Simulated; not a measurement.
# Simulated XPS, UPS and emission spectra of CdH9C3NCl3

Wanted: projected DOS of CdH9C3NCl3, weighted into photoemission and X-ray emission spectra, at several levels of theory. Spin–orbit coupling is left out of the bands unless a step names it.

Method: DFT, PBEsol, plane-wave PAW, default files, scalar-relativistic, in the first sound run; inputs show where later runs differ.

**1. Starting point**

It takes space group P6_3/m (No. 176, hexagonal). The conventional cell has a = 9.297 Å, b = 9.297 Å, c = 6.827 Å, α = 90.00°, β = 90.00°, γ = 120.00°. Nearest to Cd lie 6 Cl at 2.69 Å. Nearest to Cl lie 2 Cd at 2.69 Å. Nearest to N lie 3 C at 1.44 Å. Nearest to C lie 3 H at 1.09 to 1.10 Å and 1 N at 1.44 Å. Nearest to H lie 1 C at 1.10 Å. H has 1 C at 1.09 Å nearest. Farther neighbours and most contacts between anions are not listed.

**2. Self-consistent run, DOS and bands**

The base run gives the projected DOS, from which the spectra are built. The DOS is taken on a denser mesh than the density.

input.yaml reads:

```yaml
crystal:
  lattice:
    - [9.2971199558, 0.0, 0.0]
    - [-4.6485599779, 8.0515420638, 0.0]
    - [0.0, 0.0, 6.826669]
  atoms:
    - { symbol: Cd, position: [0.0, 0.0, 0.5] }
    - { symbol: Cd, position: [0.0, 0.0, 0.0] }
    - { symbol: Cl, position: [0.256587, 0.151859, 0.25] }
    - { symbol: Cl, position: [0.848141, 0.104728, 0.25] }
    - { symbol: Cl, position: [0.895272, 0.743413, 0.25] }
    - { symbol: Cl, position: [0.743413, 0.848141, 0.75] }
    - { symbol: Cl, position: [0.151859, 0.895272, 0.75] }
    - { symbol: Cl, position: [0.104728, 0.256587, 0.75] }
    - { symbol: "N", position: [0.3333333333, 0.6666666667, 0.25] }
    - { symbol: "N", position: [0.6666666667, 0.3333333333, 0.75] }
    - { symbol: C, position: [0.459117, 0.620073, 0.25] }
    - { symbol: C, position: [0.379927, 0.839044, 0.25] }
    - { symbol: C, position: [0.160956, 0.540883, 0.25] }
    - { symbol: C, position: [0.540883, 0.379927, 0.75] }
    - { symbol: C, position: [0.620073, 0.160956, 0.75] }
    - { symbol: C, position: [0.839044, 0.459117, 0.75] }
    - { symbol: H, position: [0.559899, 0.459484, 0.621727] }
    - { symbol: H, position: [0.540516, 0.100415, 0.621727] }
    - { symbol: H, position: [0.899585, 0.440101, 0.621727] }
    - { symbol: H, position: [0.440101, 0.540516, 0.121727] }
    - { symbol: H, position: [0.459484, 0.899585, 0.121727] }
    - { symbol: H, position: [0.100415, 0.559899, 0.121727] }
    - { symbol: H, position: [0.440101, 0.540516, 0.378273] }
    - { symbol: H, position: [0.459484, 0.899585, 0.378273] }
    - { symbol: H, position: [0.100415, 0.559899, 0.378273] }
    - { symbol: H, position: [0.559899, 0.459484, 0.878273] }
    - { symbol: H, position: [0.540516, 0.100415, 0.878273] }
    - { symbol: H, position: [0.899585, 0.440101, 0.878273] }
    - { symbol: H, position: [0.583693, 0.729312, 0.25] }
    - { symbol: H, position: [0.270688, 0.854381, 0.25] }
    - { symbol: H, position: [0.145619, 0.416307, 0.25] }
    - { symbol: H, position: [0.416307, 0.270688, 0.75] }
    - { symbol: H, position: [0.729312, 0.145619, 0.75] }
    - { symbol: H, position: [0.854381, 0.583693, 0.75] }
kpoints:
  mp_grid: { grid: [3, 3, 4] }
  band_path:
    path:
      - [[0.0, 0.0, 0.0], [0.5, 0.0, 0.0], [0.333333, 0.333333, 0.0], [0.0, 0.0, 0.0], [0.0, 0.0, 0.5], [0.5, 0.0, 0.5], [0.333333, 0.333333, 0.5], [0.0, 0.0, 0.5]]
      - [[0.5, 0.0, 0.5], [0.5, 0.0, 0.0]]
      - [[0.333333, 0.333333, 0.5], [0.333333, 0.333333, 0.0]]
    npoints: 6
scf:
  occupations: { method: fermi_dirac, width: 0.05 }
  n_extra_bands: 40
hamiltonian:
  xc: pbesol
  pseudopotentials: { kind: paw }
output:
  forces: true
  stress: true
  dos:
    projected:
      site_lists:
        Cd1: [0, 1]
        Cl3: [2, 3, 4, 5, 6, 7]
        N9: [8, 9]
        C11: [10, 11, 12, 13, 14, 15]
        H17: [16, 17, 18, 19, 20, 21, 22, 23, 24, 25, 26, 27]
        H29: [28, 29, 30, 31, 32, 33]
    de: 0.05
    e_range: [-30, 12]
    nscf_kmesh: { grid: [6, 6, 8] }
  fatbands: true
```

The run is started by

```bash
> dft run input.yaml --threads 4 --pin off --max-ram 8192MiB --backend cpu --events-out ev --progress --plain --runs-dir out
```

Numbers of over 12 decimals in the logs are rounded to 6 here.

Output:

```text
scf.n_extra_bands = 40 over 67 filled bands (N_el = 134.0): the run solves 107 bands
Engine: dft, x86_64-unknown-linux-gnu
Pseudopotentials: kind: paw
Pseudopotential: Cd, paw, valence charge 20, recommended cutoff 420 eV (normal), Cd.paw
Pseudopotential: Cl, paw, valence charge 7, recommended cutoff 420 eV (normal), Cl.paw
Pseudopotential: N, paw, valence charge 5, recommended cutoff 420 eV (normal), N.paw
Pseudopotential: C, paw, valence charge 4, recommended cutoff 420 eV (normal), C.paw
Pseudopotential: H, paw, valence charge 1, recommended cutoff 420 eV (normal), H.paw
Functional definition: PBEsol
  exchange = pbesol_x
  correlation = pbesol_c
Crystal: 34 atoms, lattice volume = 511.018 Å³
Basis set: ecut = 420 eV, 10007 PW (Γ), exchange–correlation on 128×128×96 points (8 copies of the dense FFT grid, shifted against one another)
Bands: 107, of which v1, the nominal top of the filled ones, is band 67 counted from 1 (66 counted from 0)
Symmetry: 12 space group operations
Space group: P63/m (ITA 176), of the structure as read, at distance tolerance 8.0e-5 Å
k-points: 9 of 36
Non-local potential: Cd, projectors of the file, l = 0: 3, l = 1: 2, l = 2: 2, l = 3: 1
Non-local potential: Cl, projectors of the file, l = 0: 2, l = 1: 2, l = 2: 2
Non-local potential: N, projectors of the file, l = 0: 2, l = 1: 2, l = 2: 1
Non-local potential: C, projectors of the file, l = 0: 2, l = 1: 2, l = 2: 1
Non-local potential: H, projectors of the file, l = 0: 2, l = 1: 1
PAW form: soft (Blöchl's): semilocal exchange-correlation on the pseudo side does not see the compensation charge
PAW frozen core: Cd, regenerated for the run's functional, and the local potential with it (the file was generated under x = pbe(κ = 0.804, μ = 0.219515), c = pbe(β = 0.066725))
PAW frozen core: Cl, regenerated for the run's functional, and the local potential with it (the file was generated under x = pbe(κ = 0.804, μ = 0.219515), c = pbe(β = 0.066725))
PAW frozen core: N, regenerated for the run's functional, and the local potential with it (the file was generated under x = pbe(κ = 0.804, μ = 0.219515), c = pbe(β = 0.066725))
PAW frozen core: C, regenerated for the run's functional, and the local potential with it (the file was generated under x = pbe(κ = 0.804, μ = 0.219515), c = pbe(β = 0.066725))
PAW one-centre angular grid: Cd, 590 points (default); XC on 64 Gauss nodes
PAW one-centre angular grid: Cl, 110 points (default); XC on 64 Gauss nodes
PAW one-centre angular grid: N, 110 points (default); XC on 64 Gauss nodes
PAW one-centre angular grid: C, 110 points (default); XC on 64 Gauss nodes
PAW one-centre angular grid: H, 110 points (default); XC on 64 Gauss nodes
Initial density: superposition of atomic densities (neutral atoms: chi_scale 0, normalization atom), corrected by the library's trained network
Initial wavefunctions: pseudopotential atomic-orbital guess
Functional: x = pbesol(κ = 0.804, μ = 0.123457), c = pbesol(β = 0.046)
SCF iter   1: F=—  HF=-25262.340074 eV  |F-HF|=—  |Δ(HF+E_count)|=         —  Δρ=1.40e-2  dr2=1.34e0  ethr=1.77e-3  ⟨swp⟩=5.8  Hψ=4239  notcnv=0  defer=185
preconditioner: auto → LDOS  [metal: Δε(μ)=0.006 eV  Ē_g=14.182 eV  σ=0.050 eV  W_gap=0.03  n_scr=82 (ndim 8)  ℏωp=17.8 eV  f_vac=0.228  D(μ)=10.76/eV (n_scr^D=58)  β→1.0]
SCF iter   2: F=—  HF=-25262.012169 eV  |F-HF|=—  |Δ(HF+E_count)|=   3.28e-1  Δρ=1.08e-2  dr2=6.71e-1  ethr=9.97e-4  ⟨swp⟩=2.0  Hψ=1160  notcnv=0  defer=307
SCF iter   3: F=—  HF=-25262.059717 eV  |F-HF|=—  |Δ(HF+E_count)|=   4.75e-2  Δρ=1.00e-2  dr2=6.91e-1  ethr=5.01e-4  ⟨swp⟩=3.0  Hψ=1138  notcnv=0  defer=307
SCF iter   4: F=—  HF=-25261.980037 eV  |F-HF|=—  |Δ(HF+E_count)|=   7.97e-2  Δρ=5.91e-3  dr2=2.58e-1  ethr=5.01e-4  ⟨swp⟩=2.3  Hψ=1053  notcnv=0  defer=307
SCF iter   5: F=—  HF=-25262.020968 eV  |F-HF|=—  |Δ(HF+E_count)|=   4.09e-2  Δρ=7.61e-3  dr2=3.34e-1  ethr=1.92e-4  ⟨swp⟩=2.0  Hψ=1052  notcnv=0  defer=307
SCF iter   6: F=—  HF=-25262.010053 eV  |F-HF|=—  |Δ(HF+E_count)|=   1.09e-2  Δρ=4.91e-3  dr2=2.07e-1  ethr=1.92e-4  ⟨swp⟩=2.4  Hψ=1150  notcnv=0  defer=307
SCF iter   7: F=—  HF=-25261.975868 eV  |F-HF|=—  |Δ(HF+E_count)|=   3.42e-2  Δρ=2.08e-3  dr2=3.62e-2  ethr=1.55e-4  ⟨swp⟩=2.0  Hψ=723  notcnv=0  defer=307
SCF iter   8: F=—  HF=-25261.977133 eV  |F-HF|=—  |Δ(HF+E_count)|=   1.26e-3  Δρ=2.45e-3  dr2=6.55e-2  ethr=2.70e-5  ⟨swp⟩=2.0  Hψ=1153  notcnv=0  defer=307
SCF iter   9: F=—  HF=-25261.973119 eV  |F-HF|=—  |Δ(HF+E_count)|=   4.01e-3  Δρ=5.46e-4  dr2=2.92e-3  ethr=2.70e-5  ⟨swp⟩=1.0  Hψ=860  notcnv=0  defer=307
SCF iter  10: F=—  HF=-25261.972975 eV  |F-HF|=—  |Δ(HF+E_count)|=   1.44e-4  Δρ=3.15e-4  dr2=9.94e-4  ethr=2.18e-6  ⟨swp⟩=1.2  Hψ=664  notcnv=0  defer=307
SCF iter  11: F=—  HF=-25261.972890 eV  |F-HF|=—  |Δ(HF+E_count)|=   8.53e-5  Δρ=6.66e-5  dr2=4.39e-5  ethr=7.42e-7  ⟨swp⟩=1.0  Hψ=656  notcnv=0  defer=307
SCF iter  12: F=—  HF=-25261.973272 eV  |F-HF|=—  |Δ(HF+E_count)|=   3.82e-4  Δρ=3.45e-5  dr2=1.16e-5  ethr=3.28e-8  ⟨swp⟩=2.0  Hψ=788  notcnv=0  defer=307
SCF iter  13: F=—  HF=-25261.973271 eV  |F-HF|=—  |Δ(HF+E_count)|=   1.05e-6  Δρ=7.09e-6  dr2=2.69e-7  ethr=8.64e-9  ⟨swp⟩=1.3  Hψ=664  notcnv=0  defer=307
SCF iter  14: F=—  HF=-25261.973271 eV  |F-HF|=—  |Δ(HF+E_count)|=   1.29e-8  Δρ=3.62e-6  dr2=1.22e-7  ethr=7.46e-11  ⟨swp⟩=14.3  Hψ=5835  notcnv=0
SCF iter  15: F=-25261.973271 eV  HF=-25261.973271 eV  |F-HF|=5.08e-9  |Δ(HF+E_count)|=   8.08e-9  Δρ=7.91e-7  dr2=6.37e-9  ethr=7.46e-11  ⟨swp⟩=3.0  Hψ=2114  notcnv=0
SCF 1 converged in 15 iterations: F = -25261.973271 eV  dr2 = 6.37e-9
  greatest PAW one-centre occupation: 1.000 electrons in one spin orbital (limit 2), on the Cd atom at site 1 (counted from 0), in its partial waves of l = 0
NSCF: frozen V_eff on 57 k-points
NSCF: frozen V_eff on 40 k-points
SCF converged after 15 iterations
Free energy (F): -25261.973271 eV
Harris-Foulkes:  -25261.973271 eV  (|F-HF|=5.08e-9)
Internal energy: -25261.866002 eV  (E = F + TS)
E sigma→0 (E₀):  -25261.919636 eV
Entropy (-TS):   -0.107269 eV (-3.155 meV/atom)
Fermi energy:    -0.119032 eV
--- Per-component energies (eV) ---
  E_band       = -1847.160944
  E_kinetic    = 3015.858520
  E_local      = -17371.852864  (includes V_loc(G=0)·N_el)
  E_nonlocal   = 535.525648
  E_hartree    = 7500.921994
  E_xc         = -1538.004816
  E_vxc        = -1867.039487  (∫ρ·V_xc dr)
  E_paw        = -12709.910121  (= ΣΔE_a)
  E_vpaw       = -1161.479041  (= ΣTr[D̂ρ^β])
  E_aug_tail   = -0.022873  (compensation charges beyond the density's cutoff)
  E_ewald      = -4695.718802
  E_core_change = 1.337313  (= ΣΔE_core)
  E_smearing   = -0.107269  (= −TS)
  E_closure    = -0.000000  (closes the sum)
  Σ components = -25261.973271   (vs F -25261.973271, Δ=0.00e0)
--- Forces (eV/Å), atoms counted from 1 ---
  atom   1  Cd     0.00000000     0.00000000     0.00000000
  atom   2  Cd    -0.00000000     0.00000000     0.00000000
  atom   3  Cl    -0.29750378    -0.15826130     0.00000000
  atom   4  Cl     0.28581020    -0.17851518    -0.00000000
  atom   5  Cl     0.01169358     0.33677648     0.00000000
  atom   6  Cl     0.29750378     0.15826130    -0.00000000
  atom   7  Cl    -0.28581020     0.17851518     0.00000000
  atom   8  Cl    -0.01169358    -0.33677648    -0.00000000
  atom   9  N     -0.00000000    -0.00000000     0.00000000
  atom  10  N      0.00000000     0.00000000    -0.00000000
  atom  11  C     -0.78961399     0.31426759    -0.00000000
  atom  12  C      0.12264328    -0.84095957     0.00000000
  atom  13  C      0.66697071     0.52669199    -0.00000000
  atom  14  C      0.78961399    -0.31426759     0.00000000
  atom  15  C     -0.12264328     0.84095957    -0.00000000
  atom  16  C     -0.66697071    -0.52669199     0.00000000
  atom  17  H     -0.10724368     0.17144251    -0.17938113
  atom  18  H     -0.09485173    -0.17859701    -0.17938113
  atom  19  H      0.20209541     0.00715450    -0.17938113
  atom  20  H      0.10724368    -0.17144251    -0.17938113
  atom  21  H      0.09485173     0.17859701    -0.17938113
  atom  22  H     -0.20209541    -0.00715450    -0.17938113
  atom  23  H      0.10724368    -0.17144251     0.17938113
  atom  24  H      0.09485173     0.17859701     0.17938113
  atom  25  H     -0.20209541    -0.00715450     0.17938113
  atom  26  H     -0.10724368     0.17144251     0.17938113
  atom  27  H     -0.09485173    -0.17859701     0.17938113
  atom  28  H      0.20209541     0.00715450     0.17938113
  atom  29  H      0.10383620     0.10651450    -0.00000000
  atom  30  H     -0.14416236     0.03666754     0.00000000
  atom  31  H      0.04032616    -0.14318204     0.00000000
  atom  32  H     -0.10383620    -0.10651450     0.00000000
  atom  33  H      0.14416236    -0.03666754     0.00000000
  atom  34  H     -0.04032616     0.14318204    -0.00000000
  max |Σ_I F_I| component: 3.68e-16 eV/Å
--- Stress (GPa, compression-positive) ---
       -1.549233      -0.000000      -0.000000
        0.000000      -1.549233      -0.000000
       -0.000000      -0.000000      -0.884030
  P = ⅓ Tr σ = -1.3275 GPa (-13.275 kbar)
--- Band table (eV; the first three rows and the last of 9) ---
  k-point 0: bands = [... 63 lower, -0.3566, -0.3356, -0.2843, -0.2843, 0.1520, 3.7222, 4.4895, 5.3466, ... 36 higher]
  k-point 1: bands = [... 63 lower, -0.3812, -0.3625, -0.3442, -0.3442, 0.0548, 4.0303, 4.3969, 5.7856, ... 36 higher]
  k-point 2: bands = [... 63 lower, -0.4555, -0.4555, -0.4555, -0.1505, -0.1505, 4.3607, 4.3607, 6.0372, ... 36 higher]
  k-point 8: bands = [... 63 lower, -0.5164, -0.4531, -0.4531, -0.1143, -0.1143, 4.4814, 4.4814, 6.2110, ... 36 higher]
```

Elapsed: 72 s, on 4 threads of AMD EPYC 7B13 (Zen 3), shared host; peak memory 2.3 GiB; 4.7 min of CPU time.

The column dr2 measures how far the density is from self-consistency, as an energy; F and HF (Harris–Foulkes) agree once it is small.

Numbers from this step:

- free energy: -25261.9733 eV
- energy at zero smearing: -25261.9196 eV
- smearing term TS: 0.1073 eV
- Fermi energy: -0.1190 eV
- symmetry operations: 12
- pressure: -1.327 GPa
- zero of energy: Fermi level
- share of occupied states in no projected shell: 0.0095 of the occupied states in the window
- DOS at the Fermi level: 14.22 states/eV/cell

The electronic bands at the labelled points (eV, zero at the Fermi level; # counts the bands kept):

| point | #44 | #45 | #46 | #47 | #48 | #49 | #50 | #51 |
| --- | --- | --- | --- | --- | --- | --- | --- | --- |
| Γ | -0.24 | -0.22 | -0.17 | -0.17 | 0.27 | 3.84 | 4.61 | 5.47 |
| halfway | -0.23 | -0.22 | -0.19 | -0.17 | 0.20 | 4.00 | 4.59 | 5.54 |
| M | -0.23 | -0.22 | -0.17 | -0.11 | 0.09 | 4.21 | 4.57 | 5.35 |
| halfway | -0.23 | -0.21 | -0.18 | -0.08 | 0.06 | 4.23 | 4.57 | 5.39 |
| K | -0.23 | -0.20 | -0.20 | -0.01 | -0.01 | 4.26 | 4.57 | 5.50 |
| halfway | -0.22 | -0.21 | -0.20 | -0.17 | 0.18 | 4.05 | 4.59 | 5.58 |
| Γ | -0.24 | -0.22 | -0.17 | -0.17 | 0.27 | 3.84 | 4.61 | 5.47 |
| halfway | -0.26 | -0.24 | -0.23 | -0.23 | 0.17 | 4.15 | 4.52 | 5.91 |
| A | -0.34 | -0.34 | -0.34 | -0.03 | -0.03 | 4.48 | 4.48 | 6.16 |
| halfway | -0.38 | -0.33 | -0.33 | -0.01 | -0.01 | 4.53 | 4.53 | 6.26 |
| L | -0.40 | -0.33 | -0.33 | 0.00 | 0.00 | 4.59 | 4.59 | 6.33 |
| halfway | -0.40 | -0.33 | -0.33 | 0.00 | 0.00 | 4.59 | 4.59 | 6.33 |
| H | -0.40 | -0.33 | -0.33 | 0.01 | 0.01 | 4.60 | 4.60 | 6.33 |
| halfway | -0.38 | -0.33 | -0.33 | -0.01 | -0.01 | 4.54 | 4.54 | 6.29 |
| A | -0.34 | -0.34 | -0.34 | -0.03 | -0.03 | 4.48 | 4.48 | 6.16 |
| jump to L | -0.40 | -0.33 | -0.33 | 0.00 | 0.00 | 4.59 | 4.59 | 6.33 |
| halfway | -0.27 | -0.26 | -0.23 | -0.05 | 0.04 | 4.37 | 4.60 | 5.67 |
| M | -0.23 | -0.22 | -0.17 | -0.11 | 0.09 | 4.21 | 4.57 | 5.35 |
| jump to H | -0.40 | -0.33 | -0.33 | 0.01 | 0.01 | 4.60 | 4.60 | 6.33 |
| halfway | -0.28 | -0.26 | -0.26 | 0.00 | 0.00 | 4.40 | 4.61 | 5.75 |
| K | -0.23 | -0.20 | -0.20 | -0.01 | -0.01 | 4.26 | 4.57 | 5.50 |

Of the projections kept (Cd s, Cd d, Cl p, N s, N p, C s, C p, H s, not projected), the largest for each band there; the rest of the weight can lie on other orbitals:

| point | #44 | #45 | #46 | #47 | #48 | #49 | #50 | #51 |
| --- | --- | --- | --- | --- | --- | --- | --- | --- |
| Γ | Cl p 0.95 | Cl p 0.99 | Cl p 0.94 | Cl p 0.94 | N p 0.62 | Cd s 0.45 | Cd s 0.64 | not projected 0.57 |
| M | Cl p 0.99 | Cl p 0.94 | Cl p 0.94 | N p 0.61 | N p 0.58 | Cd s 0.56 | Cd s 0.63 | not projected 0.38 |
| K | Cl p 0.99 | Cl p 0.94 | Cl p 0.94 | N p 0.57 | N p 0.57 | Cd s 0.58 | Cd s 0.63 | not projected 0.39 |
| Γ | Cl p 0.95 | Cl p 0.99 | Cl p 0.94 | Cl p 0.94 | N p 0.62 | Cd s 0.45 | Cd s 0.64 | not projected 0.57 |
| A | Cl p 0.94 | Cl p 0.94 | Cl p 0.94 | N p 0.61 | N p 0.61 | Cd s 0.58 | Cd s 0.58 | not projected 0.39 |
| L | Cl p 0.99 | Cl p 0.94 | Cl p 0.94 | N p 0.53 | N p 0.53 | Cd s 0.60 | Cd s 0.60 | not projected 0.34 |

The DOS has structure finer than the step of the table below, so its rows give means over 1 eV, whole bins alone (the curve runs from -20.5 to 10.7 eV). Peaks (eV: height): total -12.9: 63.0, -12.7: 80.0, -6.1: 67.3, -0.3: 67.6; Cl 3p -1.6: 38.3, -1.4: 25.1, -0.5: 40.1, -0.3: 60.6; Cd 4d -6.3: 57.2, -6.1: 65.5; C 2p -19.0: 7.24, -6.9: 26.0, -4.2: 27.3, -3.9: 23.4; H 1s -12.9: 12.9, -6.9: 11.6, -4.2: 14.7, -3.9: 15.3.

* holds the states left over by the projection beside any projected weight of its own. The DOS by E, zero at the Fermi level; means over each step; 7 of 11 lines; values in states/eV/cell:

| E (eV) | total | Cl 3p | Cd 4d | C 2p | H 1s | Cl 3s | N 2p |
| --- | --- | --- | --- | --- | --- | --- | --- |
| -19 | 4.00 | 6.7e-5 | 0 | 0.724 | 0.332 | 0 | 0 |
| -18 | 0 | 0 | 0 | 0 | 0 | 0 | 0 |
| -17 | 0 | 0 | 0 | 0 | 0 | 0 | 0 |
| -16 | 0 | 0 | 0 | 0 | 0 | 0 | 0 |
| -15 | 0 | 0 | 0 | 0 | 0 | 0 | 0 |
| -14 | 0 | 0 | 0 | 0 | 0 | 0 | 0 |
| -13 | 20.0 | 0.0283 | 0.143 | 0.202 | 1.97 | 11.5 | 2.09 |
| -12 | 0 | 0 | 0 | 0 | 0 | 0 | 0 |
| -11 | 0 | 0 | 0 | 0 | 0 | 0 | 0 |
| -10 | 0.0200 | 0 | 0 | 0.00472 | 0.00698 | 1.3e-4 | 0 |
| -9 | 3.98 | 0.00197 | 4.0e-4 | 0.933 | 1.44 | 0.0128 | 0.00107 |
| -8 | 0 | 0 | 0 | 0 | 0 | 0 | 0 |
| -7 | 12.3 | 0.0216 | 0.293 | 5.78 | 2.43 | 0.00894 | 3.06 |
| -6 | 19.7 | 0.615 | 18.9 | 0.0214 | 0.0119 | 0.146 | 0.0121 |
| -5 | 2.97 | 0.00695 | 0.00198 | 1.77 | 1.11 | 0.00127 | 0.0239 |
| -4 | 17.0 | 0.162 | 0.0245 | 9.96 | 5.77 | 0.0230 | 0.826 |
| -3 | 4.00 | 2.67 | 0.0831 | 0.0265 | 0.0151 | 0.135 | 0.00192 |
| -2 | 5.76 | 5.44 | 0.0458 | 0.0349 | 0.0152 | 0.00711 | 0.0140 |
| -1 | 13.1 | 12.5 | 0.117 | 0.113 | 0.0395 | 0.00895 | 0.0349 |
| 0 | 17.2 | 12.7 | 0.395 | 0.433 | 1.07 | 0.00372 | 2.45 |
| 1 | 0 | 0 | 0 | 0 | 0 | 0 | 0 |
| 2 | 0 | 0 | 0 | 0 | 0 | 0 | 0 |
| 3 | 0 | 0 | 0 | 0 | 0 | 0 | 0 |
| 4 | 1.89 | 0.518 | 1.3e-4 | 0.00934 | 0.0698 | 0.0986 | 0.00181 |
| 5 | 2.36 | 0.601 | 1.4e-4 | 0.0394 | 0.0958 | 0.0345 | 0.00316 |
| 6 | 4.63 | 0.0880 | 5.5e-4 | 0.650 | 1.19 | 0.00832 | 0.0372 |
| 7 | 13.1 | 0.113 | 8.8e-4 | 2.00 | 3.41 | 0.0107 | 0.142 |
| 8 | 14.7 | 0.126 | 0.00101 | 2.06 | 3.26 | 0.00563 | 0.205 |
| 9 | 17.7 | 0.200 | 0.00140 | 1.60 | 2.58 | 0.00309 | 0.256 |
| 10 | 11.4 | 0.0488 | 8.0e-4 | 1.19 | 1.24 | 9.2e-4 | 0.321 |

Sums over each group's atoms; a table of it gives point samples, which can step over narrow peaks. The DOS of the group by E, zero at the Fermi level; 7 of 10 lines; values in states/eV:

| E (eV) | Cl3: Cl 3p | Cd1: Cd 4d | C11: C 2p | Cl3: Cl 3s | H17: H 1s | N9: N 2p | C11: C 2s |
| --- | --- | --- | --- | --- | --- | --- | --- |
| -20 | 0 | 0 | 0 | 0 | 0 | 0 | 0 |
| -19 | 2.9e-4 | 0 | 3.17 | 1.1e-4 | 0.970 | 0 | 4.38 |
| -18 | 0 | 0 | 0 | 0 | 0 | 0 | 0 |
| -17 | 0 | 0 | 0 | 0 | 0 | 0 | 0 |
| -16 | 0 | 0 | 0 | 0 | 0 | 0 | 0 |
| -15 | 0 | 0 | 0 | 0 | 0 | 0 | 0 |
| -14 | 0 | 0 | 0 | 0 | 0 | 0 | 0 |
| -13 | 0.0419 | 0.0147 | 0.331 | 8.60 | 2.19 | 3.25 | 5.77 |
| -12 | 0 | 0 | 0 | 0 | 0 | 0 | 0 |
| -11 | 0 | 0 | 0 | 0 | 0 | 0 | 0 |
| -10 | 0 | 0 | 0 | 0 | 0 | 0 | 0 |
| -9 | 0 | 0 | 0 | 0 | 0 | 0 | 0 |
| -8 | 0 | 0 | 0 | 0 | 0 | 0 | 0 |
| -7 | 0.0127 | 0.0195 | 4.85 | 0.00594 | 1.36 | 2.38 | 0.455 |
| -6 | 0.598 | 39.3 | 0.0277 | 0.172 | 0.0126 | 0.0138 | 0.00350 |
| -5 | 0 | 0 | 0 | 0 | 0 | 0 | 0 |
| -4 | 0.0361 | 0.00293 | 1.51 | 0.00429 | 0.357 | 0.00433 | 0.00139 |
| -3 | 9.26 | 0.312 | 0.103 | 0.570 | 0.0152 | 0.00423 | 0.00450 |
| -2 | 2.00 | 0.0295 | 0.00413 | 0.00484 | 0.00366 | 0.00470 | 4.5e-4 |
| -1 | 3.06 | 0.0461 | 0.0195 | 0.00151 | 0.00830 | 0.00968 | 0.00799 |
| 0 | 1.40 | 0.0724 | 1.03 | 0.00103 | 2.75 | 6.41 | 0.00619 |
| 1 | 0 | 0 | 0 | 0 | 0 | 0 | 0 |
| 2 | 0 | 0 | 0 | 0 | 0 | 0 | 0 |
| 3 | 0 | 0 | 0 | 0 | 0 | 0 | 0 |
| 4 | 0.269 | 1.0e-4 | 0.00734 | 0.0730 | 0.0818 | 0.00115 | 0.0512 |
| 5 | 0 | 0 | 0 | 0 | 0 | 0 | 0 |
| 6 | 0.110 | 5.5e-4 | 0.589 | 0.00709 | 1.10 | 0.0377 | 0.512 |
| 7 | 0.0975 | 6.9e-4 | 1.39 | 0.00822 | 2.10 | 0.130 | 0.627 |
| 8 | 0.118 | 0.00104 | 1.88 | 0.00627 | 1.28 | 0.198 | 0.348 |
| 9 | 0.196 | 0.00139 | 1.58 | 0.00310 | 0.998 | 0.196 | 0.862 |
| 10 | 0.0402 | 8.6e-4 | 0.993 | 6.1e-4 | 0.440 | 0.246 | 0.232 |

[end of part 1 of 5]

[Logs are printed without paths, hosts, clocks, repeated set-up lines and the standing remarks that a program may print on its own settings, such as how far it seeks lower states.]

[Hosts, paths, dates, database ids (printed as entryN), source tags and the programs' standing remarks are cut or masked in the printed files.]

[Maps of the electrostatic potential energy from the program leave out the sawtooth potential of an applied field or a dipole correction, so their vacuum need not be flat; work functions include it.]

[Peak lists hold at most the 14 tallest peaks of each spectrum; further lines can be left out.]
